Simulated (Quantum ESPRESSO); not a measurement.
# Monolayer H-MoTe2: surface electronic structure, part 5 of 5

Wanted: the bands by layer, the work function or ionisation potential, and valence spectra of monolayer H-MoTe2. Spin–orbit coupling is left out of the bands unless a step names it.

What experiments report for this system:
- Band energy, valence band maximum at K minus valence band top at Gamma: 0.615 eV (ARPES (He I, 21.2 eV); pristine exfoliated monolayer, measured at 30-40 K). “Direct Measurement of the Electronic Structure and band gap nature of atomic-layer-thick 2H-MoTe2”, 2020, arxiv:2001.05894.

Quantum ESPRESSO 7.5; DFT, PBEsol, plane waves, ultrasoft GBRV pseudopotentials, scalar-relativistic.

So far, gap on the k-mesh (eV): step 3 (relaxation) 1.13; step 4 (self-consistent run) 1.13.

## (6) Bands by layer (continued)

A(k,E), middle over k along the path and E. Zero: valence-band maximum.

Ten even steps from '_' (0.01 eV⁻¹) to '@' (1.37 eV⁻¹), each cell a mean:
```
..::::....____________________________......--==--::::::::..
______..............::------::..............::----::..______
--..____________..::--::..::--::....__..::........::....::--
==++==::::::::::----..______..----==--::..........::==**++==
----**%%##****++--..__________..------==++******####**==----
==++++==++==--::__________________..::--==++******++++++++==
::::..........______________________________............::--
--::....__________________________________________....::::--
====++==----::......::::::::::............::::..::--========
____....::--====----==******++==--==**++====----::....______
____........::--++**++++++++++****++==----::........________
......____......--==##@@@@@@%%==::::::::::........::........
______........::--++--::....--++--..__....::::::::......____
::::----::::::----..__________..----..______..........::::::
....::::::----::__________________..--::::::----------::....
....__..........____________________..::......__________....
..........::::::::..__________..::--::::..______________....
__......________..::--::::::--::..______....__________....__
______________________......________________..______________
____________________________________________________________
____________________________________________________________
____________________________________________________________
```
Columns: k along the path (Å⁻¹) from 0 to 2.82; rows upwards: E (eV) from -7.20 to 4.11.

Peaks of A(k,E) at the labelled points: for each region the eleven nearest the zero at most, each over 6 % of that point's highest, and the highest may be left out; weight and spread sum the levels within three half widths or 0.3 eV, so near peaks share levels. Peaks of the spectral function, the first 40 of 75 rows:

| point | weight on | E (eV) | A (1/eV) | weight near the peak | rms spread of levels (eV) |
| --- | --- | --- | --- | --- | --- |
| K | total | -4.56 | 2.98 | 2 | 0.077 |
| K | total | -3.94 | 2.056 | 2 | 0.281 |
| K | total | -3.02 | 3.28 | 2 | 0.032 |
| K | total | -1.76 | 1.741 | 1 | 0 |
| K | total | 0 | 1.721 | 1 | 0 |
| K | total | 1.14 | 1.826 | 1 | 0 |
| K | total | 1.82 | 1.872 | 1 | 0 |
| K | total | 2.6 | 1.784 | 1 | 0 |
| K | total | 4.18 | 1.793 | 1 | 0 |
| K | top | -4.54 | 0.894 | 0.597 | 0.077 |
| K | top | -3.94 | 0.624 | 0.627 | 0.281 |
| K | top | -3.02 | 1.076 | 0.66 | 0.031 |
| K | top | -1.76 | 0.476 | 0.274 | 0 |
| K | top | 0 | 0.189 | 0.104 | 0 |
| K | top | 1.16 | 0.12 | 0.042 | 0 |
| K | top | 1.82 | 0.461 | 0.271 | 0 |
| K | top | 2.58 | 0.244 | 0.126 | 0 |
| K | top | 4.18 | 0.336 | 0.181 | 0 |
| K | middle | -4.6 | 0.294 | 0.184 | 0.073 |
| K | middle | -3.94 | 0.285 | 0.203 | 0.256 |
| K | middle | -2.98 | 0.587 | 0.351 | 0.014 |
| K | middle | -1.76 | 0.321 | 0.177 | 0 |
| K | middle | 0 | 1.096 | 0.659 | 0 |
| K | middle | 1.12 | 1.02 | 0.587 | 0 |
| K | middle | 1.82 | 0.568 | 0.263 | 0 |
| K | middle | 2.6 | 0.957 | 0.562 | 0 |
| K | middle | 4.18 | 0.499 | 0.272 | 0 |
| Γ | total | -5.1 | 1.625 | 1 | 0 |
| Γ | total | -1.72 | 4.777 | 3 | 0.046 |
| Γ | total | -0.88 | 3.793 | 3 | 0.186 |
| Γ | total | 3.2 | 4.514 | 4 | 0.143 |
| Γ | total | 3.4 | 4.614 | 5 | 0.293 |
| Γ | total | 3.94 | 2.52 | 4 | 0.415 |
| Γ | top | -5.1 | 0.361 | 0.223 | 0 |
| Γ | top | -1.76 | 0.788 | 0.499 | 0.046 |
| Γ | top | -0.88 | 0.52 | 0.453 | 0.195 |
| Γ | top | -0.52 | 0.431 | 0.453 | 0.195 |
| Γ | top | 3.2 | 1.559 | 1.42 | 0.143 |
| Γ | top | 3.4 | 1.615 | 1.624 | 0.255 |
| Γ | top | 3.92 | 0.633 | 1.224 | 0.42 |

States with weight above 0.08 nearest the zero at K of the zone, within the window kept, -5.5 to 4.2 eV (levels that the program groups as degenerate share a row):

| E (eV) | weight, total | weight, top | weight, middle |
| --- | --- | --- | --- |
| -4.49 | 1.00 | 0.33 | 0.06 |
| -3.93 | 1.00 | 0.30 | 0.14 |
| -3.04 | 1.00 | 0.41 | 0.02 |
| -2.98 | 1.00 | 0.25 | 0.33 |
| -1.76 | 1.00 | 0.27 | 0.18 |
| 0.00 | 1.00 | 0.10 | 0.66 |
| 1.13 | 1.00 | 0.04 | 0.59 |
| 1.82 | 1.00 | 0.27 | 0.26 |
| 2.60 | 1.00 | 0.13 | 0.56 |
| 4.18 | 1.00 | 0.18 | 0.27 |

States with weight above 0.08 nearest the zero at Γ of the zone, within the window kept, -5.5 to 4.2 eV (levels that the program groups as degenerate share a row):

| E (eV) | weight, total | weight, top | weight, middle |
| --- | --- | --- | --- |
| -5.10 | 1.00 | 0.22 | 0.38 |
| -1.79 | 1.00 | 0.33 | 0.06 |
| -1.70 | 2.00 | 0.17 | 1.18 |
| -0.89 | 2.00 | 0.26 | 0.63 |
| -0.49 | 1.00 | 0.20 | 0.25 |
| 3.15 | 2.00 | 0.69 | 0.20 |
| 3.44 | 2.00 | 0.73 | 0.32 |
| 3.96 | 1.00 | 0.20 | 0.01 |

States with weight above 0.08 nearest the zero at M of the zone, within the window kept, -5.5 to 4.2 eV (levels that the program groups as degenerate share a row):

| E (eV) | weight, total | weight, top | weight, middle |
| --- | --- | --- | --- |
| -3.41 | 1.00 | 0.22 | 0.38 |
| -2.34 | 1.00 | 0.20 | 0.22 |
| -1.67 | 1.00 | 0.30 | 0.14 |
| -0.78 | 1.00 | 0.16 | 0.38 |
| -0.29 | 1.00 | 0.32 | 0.13 |
| 1.48 | 1.00 | 0.07 | 0.73 |
| 1.77 | 1.00 | 0.11 | 0.53 |
| 3.29 | 1.00 | 0.24 | 0.20 |
| 3.75 | 1.00 | 0.33 | 0.20 |
| 3.89 | 1.00 | 0.24 | 0.32 |

## (7) Summary of results

| Item | Value |
| --- | --- |
| ionisation potential | 4.93 eV |
| electron affinity (Kohn–Sham) | 3.79 eV |

The valence top of monolayer H-MoTe2 lies 4.93 eV below the vacuum and the lowest empty level 3.79 eV. The gap on the path is direct at K. The scalar-relativistic gap is 0.45 eV wider than in the crystal as given, the usual direction, since the bands that disperse along the stacking narrow in few sheets; relaxation of the sheet may add to it. No difference from the measured values is worked out, since they weren't matched one to one with these outputs. The in-plane lattice is the parent's, not this functional's own, and band edges are sensitive to such strain. Spin–orbit coupling is left out, which matters for the heavy atoms here. The affinity uses the Kohn–Sham gap, which is too small, so the true affinity is lower and the true ionisation potential usually higher.

Wall times in the study that this comes from, which may hold more runs than are used here (Te2Mo, cutoff 544.2 eV), on shared hosts:

| program | run | level | atoms | k-mesh | hardware | wall time |
| --- | --- | --- | --- | --- | --- | --- |
| Quantum ESPRESSO's pw.x | SCF | PBEsol | 6 | 12×12×2 | 4 MPI ranks of Intel Xeon at 2.50GHz (Skylake/Cascade Lake) | 1.8 min |
| Quantum ESPRESSO's projwfc.x | projections | PBEsol | 6 | 12×12×2 | 4 MPI ranks of Intel Xeon at 2.50GHz (Skylake/Cascade Lake) | 7.7 s |
| Quantum ESPRESSO's pw.x | relaxation of atoms | PBEsol+D3(BJ) | 3 | 6×6×1 | 4 MPI ranks of Intel Xeon at 2.50GHz (Skylake/Cascade Lake) | 2.3 min |
| Quantum ESPRESSO's pw.x | SCF | PBEsol | 3 | 12×12×1 | 4 MPI ranks of Intel Xeon at 2.50GHz (Skylake/Cascade Lake) | 79 s |
| Quantum ESPRESSO's pp.x and average.x | post-processing | PBEsol | 3 | 12×12×1 | 1 thread of Intel Xeon at 2.50GHz (Skylake/Cascade Lake) | 5.3 s |
| Quantum ESPRESSO's pw.x | bands at fixed density | PBEsol | 3 | – | 4 MPI ranks of Intel Xeon at 2.50GHz (Skylake/Cascade Lake) | 68 s |

Each time is that of one step. Some steps read the files of earlier runs, which need not all be listed here.

[Logs are printed without paths, hosts, clocks, repeated set-up lines and the standing remarks that a program may print on its own settings, such as how far it seeks lower states.]

[Hosts, paths, dates, database ids (printed as entryN), source tags and the programs' standing remarks are cut or masked in the printed files.]

[Maps of the electrostatic potential energy from the unnamed code leave out the sawtooth potential of an applied field or a dipole correction, so their vacuum need not be flat; work functions include it.]
